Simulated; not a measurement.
In doubt: masses and optical values from hybrid runs of this build are listed as unsure (in some of the runs), which bears on the screening that GW takes from such a start.

The crystal is SiC (P6_3mc).

```
Si C
1.0
     3.07351    0.00000    0.00000
    -1.53676    2.66174    0.00000
     0.00000    0.00000    5.04525
Si C
2 2
Direct
  0.33333 0.66667 0.49960
  0.66667 0.33333 0.99960
  0.33333 0.66667 0.87540
  0.66667 0.33333 0.37540
```

The cell and positions are those that the Materials Project relaxed with its own functionals (PBE, PBE+U or r2SCAN), kept fixed.

Gaps computed with an electronic-structure code without a self-energy: HSE06 3.16 eV, r2SCAN 2.65 eV and PBE0 3.88 eV.

Question: Estimate the G0W0@HSE06 gap with 6×6×4 mesh, 123 empty bands, screening to 120 eV, PAW set soft_1 files.

About 3.37 eV: on its mesh the run moves the gap from 3.16 eV by +0.22 eV. Among the scalar-relativistic levels given, HSE06 is nearest (−0.21 eV). Bands and cutoff are finite, so the gap is not at the basis limit. The miss can reach some tenths of an eV and take either sign; the mesh is an error of its own.

Wall times in the study that this comes from, which may hold more runs than are used here (SiC, 4 atoms), all on 1 × NVIDIA H100 80GB HBM3 (shared by up to 6 runs) with 3 threads of AMD EPYC 7R13 (Zen 3), shared host:

| run | level | k-mesh | cutoff | empty bands | screening cutoff | frequencies | wall time |
| --- | --- | --- | --- | --- | --- | --- | --- |
| SCF and bands | HSE06 | 6×6×4 | 420 eV | – | – | – | 13 s |
| SCF and bands | r2SCAN | 12×12×6 | 500 eV | – | – | – | 5.9 s |
| G0W0 | HSE06 | 6×6×4 | 420 eV | 123 | 120 eV | contour deformation | 28 s |
| SCF and bands | PBE0 | 6×6×4 | 420 eV | – | – | – | 17 s |

[Paths, hosts, dates, memory and timing lines, banners, echoed tables and standing remarks are left out of the program output.]

[Logs are printed without paths, hosts, clocks, repeated set-up lines and the standing remarks that a program may print on its own settings, such as how far it seeks lower states.]

[Runs of the session that timed out or met a known fault of the program may be left out.]

[Cells called generated may have been cut or substituted from an entry of the Crystallography Open Database or the Materials Project.]

[Hosts, paths, dates, database ids (printed as entryN), source tags and the programs' standing remarks are cut or masked in the printed files.]
